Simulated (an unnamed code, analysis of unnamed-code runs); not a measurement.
## O_C-V_Si in SiC (F-43m): charge-transition levels and formation energies

Wanted: the transition levels of a complex in SiC (F-43m), from a cell of 64 host atoms with 1 site emptied and 1 O put on a site of the host.

Program: the unnamed code. Level of theory: place-levels on LDA runs: charge-transition levels and formation energies with image-charge correction and potential alignment at the atomic sites. Results are calculated unless marked as measured.

**Measured values to reproduce.**

“Insight into the structural, elastic and electronic properties of a new orthorhombic 6O-SiC polytype” (2020, pmc:7200658) quotes from earlier work for SiC, cubic 3C zincblende (literature value): band gap (indirect gap) 2.4 eV [literature value; measurement temperature and method not stated].

### 1. The structure

The cell holds 63 atoms: 31 Si, 31 C and 1 O. Cell: a = 8.658 Å, b = 8.658 Å, c = 8.658 Å, α = 90.0°, β = 90.0°, γ = 90.0°. It derives from SiC (space group F-43m). Nearest the centre at fractional (0.500, 0.500, 0.500): C31 at 1.87 Å, C46 at 1.87 Å, C53 at 1.87 Å, O8 at 1.87 Å, Si27 at 3.06 Å, Si28 at 3.06 Å, Si19 at 3.06 Å, Si12 at 3.06 Å.

The host's dielectric constants go in as inputs: 7.01 for the electrons alone, 10.34 with the ions, computed on the host (DFPT, PBEsol, on the LDA cell), and a cell off the functional's own equilibrium shifts the ionic part.

The cell's shortest repeat is 8.7 Å.

### 2. Charge states

Levels follow from differences of total energies between charge states, each relaxed by itself.

Each atom starts 0.05 Å or so off its site in a random direction: a symmetric start keeps its symmetry, and would miss off-centre moves and Jahn–Teller distortions. Forces are taken at the zone centre alone. The cell holds 1 electron more than the neutral one, with a uniform background that keeps it neutral on the whole. The electron count is odd, so at least one spin is unpaired; this run locks the moment at 1 μB.

The sampling was tested on the host first: at the k-points planned (1x1x1 Gamma-centred) its energy lies 0.066 eV an atom from the dense-mesh value, so the final energies take a denser sampling.

One of the inputs; charge, spin and start change from state to state.

File qm1_M1.relax_smeared/input.yaml:

```yaml
crystal:
  lattice:
    - [8.65794547, 0.0, 0.0]
    - [0.0, 0.0, -8.65794547]
    - [0.0, 8.65794547, 0.0]
  atoms:
    - { symbol: Si, position: [0.0, 0.0, 0.0] }
    - { symbol: Si, position: [0.0, 0.25, 0.25] }
[... 5 atom lines left out ...]
    - { symbol: O, position: [0.375, 0.375, 0.375] }
[... 3 atom lines left out ...]
    - { symbol: Si, position: [0.25, 0.25, 0.5] }
[... 6 atom lines left out ...]
    - { symbol: Si, position: [0.25, 0.5, 0.25] }
[... 1 atom line left out ...]
    - { symbol: C, position: [0.125, 0.625, 0.375] }
[... 2 atom lines left out ...]
    - { symbol: C, position: [0.375, 0.875, 0.375] }
[... 2 atom lines left out ...]
    - { symbol: Si, position: [0.25, 0.5, 0.75] }
    - { symbol: Si, position: [0.25, 0.75, 0.5] }
[... 2 atom lines left out ...]
    - { symbol: C, position: [0.375, 0.625, 0.625] }
[... 2 atom lines left out ...]
    - { symbol: Si, position: [0.5, 0.25, 0.25] }
[... 3 atom lines left out ...]
    - { symbol: C, position: [0.625, 0.375, 0.125] }
[... 3 atom lines left out ...]
    - { symbol: Si, position: [0.5, 0.25, 0.75] }
[... 1 atom line left out ...]
    - { symbol: Si, position: [0.75, 0.25, 0.5] }
[... 1 atom line left out ...]
    - { symbol: C, position: [0.625, 0.375, 0.625] }
[... 3 atom lines left out ...]
    - { symbol: Si, position: [0.5, 0.75, 0.25] }
    - { symbol: Si, position: [0.75, 0.5, 0.25] }
[... 1 atom line left out ...]
    - { symbol: C, position: [0.625, 0.625, 0.375] }
[... 3 atom lines left out ...]
    - { symbol: Si, position: [0.5, 0.75, 0.75] }
    - { symbol: Si, position: [0.75, 0.5, 0.75] }
    - { symbol: Si, position: [0.75, 0.75, 0.5] }
[... 1 atom line left out ...]
    - { symbol: C, position: [0.625, 0.875, 0.625] }
[... 1 atom line left out ...]
    - { symbol: C, position: [0.875, 0.875, 0.875] }
  host:
    repeats: [2, 2, 2]
    atoms:
      - { symbol: Si, position: [0.0, 0.0, 0.0] }
      - { symbol: Si, position: [0.0, 0.5, 0.5] }
      # ... 6 more atoms of the perfect host
total_charge: -1
basis:
  ecutwfc: 420
  xc_grid: 2
hamiltonian:
  xc: lda
kpoints:
  mp_grid: { grid: [1, 1, 1] }
magnetization:
  spin_polarized: true
  initial_magnetization: 1
  spin_locking: { lock_magnetization: hard }
scf:
  occupations: { method: fermi_dirac, width: 0.01 }
  max_iter: 100
output:
  forces: true
  charged_corrections:
    epsilon: 7.01
    static_epsilon: 10.34
    defect_position: [0.5, 0.5, 0.5]
relax:
  f_tol: 0.01
  max_steps: 80
  random_displacement: { amplitude: 0.05, seed: 4306 }
checkpoint:
  write: "../qm1_M1.relax_smeared.run"
  compress: false
  write_wavefunctions: true
  write_every: 100000
```

On the command line:

```bash
> dft run input.yaml --threads 4 --pin off --max-ram 8478MiB --backend cpu --events-out ev --progress --plain --runs-dir out
```

Defect states can disperse in a cell of this size, so the energy is taken again at a 2×2×2 shifted mesh, on the relaxed structure.

The run of this state that the levels use, under LDA:

File qm1_M1.point/input.yaml:

```yaml
crystal:
  checkpoint: "../qm1_M1.relax_smeared.run"
  host: checkpoint
total_charge: -1
basis:
  ecutwfc: 420
  xc_grid: 2
hamiltonian:
  xc: lda
kpoints:
  mp_grid: { grid: [2, 2, 2], shift: [0.5, 0.5, 0.5] }
magnetization:
  spin_polarized: true
  initial_magnetization: 1
  spin_locking: { lock_magnetization: hard }
scf:
  occupations: { method: fermi_dirac, width: 0.01 }
  max_iter: 100
output:
  forces: true
  eigenvalues: true
  charged_corrections:
    epsilon: 7.01
    static_epsilon: 10.34
    defect_position: [0.5, 0.5, 0.5]
  eigenstates: { localisation: true }
  populations: true
  efg: {}
  band_densities: [{ bands: [v1, v1] }, { bands: [c1, c1] }]
  write_density: true
  write_potential: true
  volumetric_format: npy
  elf: true
checkpoint:
  write: "../qm1_M1.point.run"
  compress: false
  write_wavefunctions: false
  write_every: 100000
```

Relaxations under LDA at the zone centre alone; times on 4 threads of Arm Neoverse V2, shared host:

| charge | moment (μB) | occupations | outcome | steps | largest displacement against the far atoms (Å) | time |
| --- | --- | --- | --- | --- | --- | --- |
| 0 | 2 | fermi-dirac | converged | 6 | 0.30 | 42 s |
| −1 | 1 | fermi-dirac | converged | 7 | 0.31 | 56 s |

Single points under LDA at a 2×2×2 shifted mesh; times on 4 threads of Arm Neoverse V2, shared host:

| charge | moment (μB) | occupations | outcome | time |
| --- | --- | --- | --- | --- |
| 0 | 2 | fermi-dirac | converged | 2.1 min |
| −1 | 1 | fermi-dirac | converged | 2.2 min |

Distances (Å) from the ideal centre to the nearest atoms after relaxation with LDA:

| charge | moment (μB) | 1. | 2. | 3. | 4. | 5. | 6. |
| --- | --- | --- | --- | --- | --- | --- | --- |
| −1 | 1 | C 2.02 | C 2.02 | C 2.03 | O 2.19 | Si 3.03 | Si 3.03 |
| 0 | 2 | C 2.03 | C 2.04 | C 2.04 | O 2.17 | Si 3.03 | Si 3.03 |

### 3. Levels against the band edges, LDA

A charged cell interacts with its images and the background, and its potential has another zero than the host's. place-levels removes the first by a point-charge model, screened by the static dielectric constant since the ions have relaxed around the charge, and the second by comparing potentials at atoms far from the defect.

The host is a run of the defect-free crystal in the same cutoffs, grids and k-points, so that basis and sampling errors cancel in part in the differences. The host is run in a cell of 8 atoms on a matching mesh. Its band edges are searched through the zone by a band path, so the gap is smaller than, or equal to, that on the mesh. Chemical potentials are energies per atom of Si (diamond), C (diamond) and O (O2 molecule), run with the same functional and cutoff. Carbon is taken as diamond, which semilocal functionals can put about 0.1 eV an atom over graphite.

File levels.point.yaml:

```yaml
host:
  run: host.point.run
states: [q0_M2.point.run, qm1_M1.point.run]
geometry_from:
  q0_M2.point.run: q0_M2.relax_smeared.run
  qm1_M1.point.run: qm1_M1.relax_smeared.run
chemical_potentials:
  Si:
    energy: -608.647425
    dataset: "<sha256 of the dataset>"
  C:
    energy: -242.992617
    dataset: <sha256 of the dataset>
  O:
    energy: -552.351713
    dataset: "<sha256 of the dataset>"
epsilon: 7.01
static_epsilon: 10.34
vertical:
  - { from: qm1_M1.point.run, to: qm1_M1.point_neutral.run }
```

On the command line:

```bash
> dft place-levels levels.point.yaml -- --threads 4 --pin off --max-ram 8478MiB
```

Numbers of over 12 decimals in the logs are rounded to 6 here.

The log of the run:

```text
[... repeated set-up lines and file paths are left out, and long positions are rounded to six places ...]
(0/-1) 1.300 eV above the valence edge (+1.467 eV without the band-filling correction), 0.000 eV under the conduction edge
formation energy of charge 0: +2.384 eV with the Fermi level at the valence edge
formation energy of charge -1: +3.684 eV with the Fermi level at the valence edge
vertical -1 to 0: no energy, since no alignment is typed
  the change from vertical[0].from (qm1_M1.point.run) to vertical[0].to (qm1_M1.point_neutral.run): by its potential at epsilon 7.01 it stands at 0.565 0.564 0.564, with an rms radius of about 2.8 Å (1.6 1.6 1.6 Å across the planes of the cell's vectors); [...]
  edges by lda, gap 1.300 eV; the host is sampled to repeats of 24.49 Å
  the defect's cells are sampled to repeats of 24.49 Å, like sampling
  charge 0: +0.000 eV for its dipole among its images, +0.031 omitted
  charge -1: -26957.7549 eV with its correction of +0.581 eV, at epsilon 10.34, aligned at sites: -0.3525 eV, mean over 35 atomic sites at or beyond 4.33 Å from the defect at [0.5000, 0.5000, 0.5000], with +0.000000 for the charge's moments and without [...]
  states[1] (qm1_M1.point.run): levels filled in part (TS 0.005 eV): its energy is of no whole electron's
  of states[0] (q0_M2.point.run): it set out from the moments of a save, which an earlier run chose (saved_moments_taken)
  of states[1] (qm1_M1.point.run): it parts from the run at its places by a charge that spreads by about 1.6 Å along one vector (1.5 Å or more is wide), by its potential at epsilon 7.01, taken for that of held ions (one typed too small widens it), where the [...]
  vertical[0].from (qm1_M1.point.run): levels filled in part (TS 0.005 eV): its energy is of no whole electron's
  of vertical[0].from (qm1_M1.point.run): it set out from the moments of a save, which an earlier run chose (saved_moments_taken); [...]
  of vertical[0].to (qm1_M1.point_neutral.run): it set out from the moments of a save, which an earlier run chose (saved_moments_taken)
```

Elapsed: 0.31 s, on 4 threads of Arm Neoverse V2, shared host.

Levels between the charges placed, in eV above the valence top:

|  | gap (eV) | (0/−1) |
| --- | --- | --- |
| LDA | 1.30 | 1.30 |

Corrections by state:

| charge | moment (μB) | image terms and alignment (eV) | band filling (eV) | ε used | over the lowest of its charge, as the program ranks them, band filling apart (eV) |
| --- | --- | --- | --- | --- | --- |
| 0 | 2.0 | 0.000 | - | - | 0.000 |
| −1 | 1.0 | 0.581 | -0.167 | 10.34 | 0.000 |

The charged structures listed were also run neutral, and place-levels reads from each pair, by the potential or the spins, how wide the charge is by which they differ; that can be the carrier of either run.

| charge | rms radius (Å) | spread where it is widest against the cell (Å) | wide from (Å) | reading |
| --- | --- | --- | --- | --- |
| −1 | 2.8 | 1.62 | 1.50 | wide |

The neutral runs of these pairs need not share the spin of the lowest neutral state, and very wide values only mean spread over the cell.

From the program's caveats on the states, each cut to its opening words:

- charge 0 (2 μB), −1 (1 μB): it set out from the moments of a save, which an earlier run chose
- charge −1 (1 μB): it parts from the run at its places by a charge that spreads by about 1.6 Å along one vector (1.5 Å or more is wide), by its potential at epsilon 7.01, taken [...]
- charge −1 (1 μB): a band-filling correction moves a carrier to the host's band edge, which changes its energy by -0.167 eV
- charge −1 (1 μB): the host's ions (past the first shell or, of a walk that freed a part, those that it held) aren't shown at rest: they stand up to 0.056 Å off their sites, 0.50 [...]
- charge −1 (1 μB): the far atoms show a dipole or second moment of the defect's charge, for which the correction takes or leaves out 0.1 eV: further moments aren't read, and the [...]

Formation energies (eV), elemental references (Δμ(Si) = 0.00 eV, Δμ(C) = 0.00 eV, Δμ(O) = 0.00 eV):

| charge | Fermi level at the valence top | at the conduction bottom |
| --- | --- | --- |
| 0 | 2.38 | 2.38 |
| −1 | 3.68 | 2.38 |

### 4. Summary of results

- gap of the host: 1.30 eV (LDA)
- level (0/minus 1): 1.30 eV above the valence top, at the conduction bottom (1.47 eV above the valence top without the band-filling term)
- lowest of the charges placed, just above the valence top (0.02 eV): 0
- lowest of the charges placed, just below the conduction bottom (0.02 eV): 0
- lowest formation energy at mid-gap of the charges run, elemental references: 2.38 eV

In words: Of the charges placed (−1 and 0), 0 is the lowest from 0.02 eV above the valence top to 0.02 eV below the conduction bottom, a gap of 1.30 eV. Charges above 0 were not placed, so these runs say nothing of levels that involve them. States placed: 0 at 2 μB; −1 at 1 μB. Other spin states or structures, where not listed, weren't placed. The program finds carriers beyond a band edge of the host and adds a band-filling term at charge −1 (-0.17 eV); steps to such a charge show no bound level, and a defect level inside a band would be read the same way. O is taken at its element; compounds, which aren't counted here, bound the chemical potentials and would shift these formation energies. Keep in mind: the images are only 8.7 Å apart; LDA makes the gap too small and tends to spread out bound carriers; where a gas molecule sets a chemical potential or the host's formation energy, its binding is uncorrected; force components of up to 0.68 eV/Å remain in a run at the final settings.

Calculation against experiment:

| quantity | measured | LDA |
| --- | --- | --- |
| band gap (least gap of the host) (eV) | 2.4 | 1.30 (-1.10 eV) |

Measured values from pmc:7200658 (2020).

**Verdict.** The band gap is off by -1.10 eV: a clear miss. Local and semilocal functionals usually give gaps below the measured ones. Zero-point and thermal motion shift the measured gap.

[Logs are printed without paths, hosts, clocks, repeated set-up lines and the standing remarks that a program may print on its own settings, such as how far it seeks lower states.]

[Hosts, paths, dates, database ids (printed as entryN), source tags and the programs' standing remarks are cut or masked in the printed files.]

[Where a table of states has a column of steps, it counts the stored structures, which are thinned; the runs took as many ionic steps or more.]

[A defect's name tells the site on which it was built; relaxed atoms can leave that site.]

[For some hosts the program warned that the k-mesh of the response run may be too coarse for force constants and the static dielectric constant; such warnings are not shown here.]
